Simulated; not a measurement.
## GaAs (F-43m): free strain along [111] against strain, fitted and tested on a withheld row

System: GaAs (F-43m), 1 Ga and 1 As in the cell. From the study “GaAs (F-43m): modes against biaxial strain in the (111) plane”.

Method: DFT PBE, scalar-relativistic, plane waves, PAW; PAW set soft_1. Settings shared by all rows: cutoff 420 eV, 12×12×12 k-mesh. Only the zone centre was solved, so an instability at another wavevector cannot show here.

Stress is positive in compression; energies are extrapolated to zero smearing, and E0 is that at rest; the edges not held and the atoms are relaxed in each cell.

The table, with one value held back:

```
strain (%)  free strain along [111] (%)
        -4                        1.784
        -3                            ?
        -2                        0.859
        -1                        0.422
         0                        0.000
         1                       -0.411
         2                       -0.792
         3                       -1.160
         4                       -1.514
```

Q: Choose a law, fit it, and give the withheld free strain along [111] (strain = -3 %).

**Law.** A free edge answers a strain in proportion at first, so a cubic holds the ratio and its change. In symbols, y = c0 + c1 x + c2 x² + c3 x³, both in %, with free strain along [111] in %.

**Fit.** Least squares on 8 rows gives c0 = -0.0013322, c1 = -0.41353, c2 = 0.0085656 and c3 = 8.8915e-5.

| strain (%) | computed | fit | computed − fit |
| --- | --- | --- | --- |
| -4 | 1.784 | 1.7841 | -0.0001 |
| -2 | 0.859 | 0.8593 | -0.0003 |
| -1 | 0.422 | 0.4207 | 0.0013 |
| 0 | 0.000 | -0.0013 | 0.0013 |
| 1 | -0.411 | -0.4062 | -0.0048 |
| 2 | -0.792 | -0.7934 | 0.0014 |
| 3 | -1.160 | -1.1624 | 0.0024 |
| 4 | -1.514 | -1.5127 | -0.0013 |

At zero strain the ratio is −c1 = 0.414, the biaxial relaxation ratio of this plane.

**Prediction.** At strain = -3 % the law predicts 1.3139 %. The computed value is 1.312 %, 0.0019 below the prediction (0.1 % of it). The row lies between fitted rows, so this is an interpolation. The miss is about equal to the rms residual of the fit, 0.0021.

Wall times in the study that this comes from, which may hold more runs than are used here (PBE, GaAs, 2 atoms, k-mesh 12×12×12, cutoff 420 eV), all on 4 threads of Arm Neoverse V1, shared host:

| run | runs | wall time |
| --- | --- | --- |
| cell relaxation | 10 | 4.5 to 21 s each |
| DFPT phonons | 9 | 14 to 40 s each |

[Logs are printed without paths, hosts, clocks, repeated set-up lines and the standing remarks that a program may print on its own settings, such as how far it seeks lower states.]

[Hosts, paths, dates, database ids (printed as entryN), source tags and the programs' standing remarks are cut or masked in the printed files.]
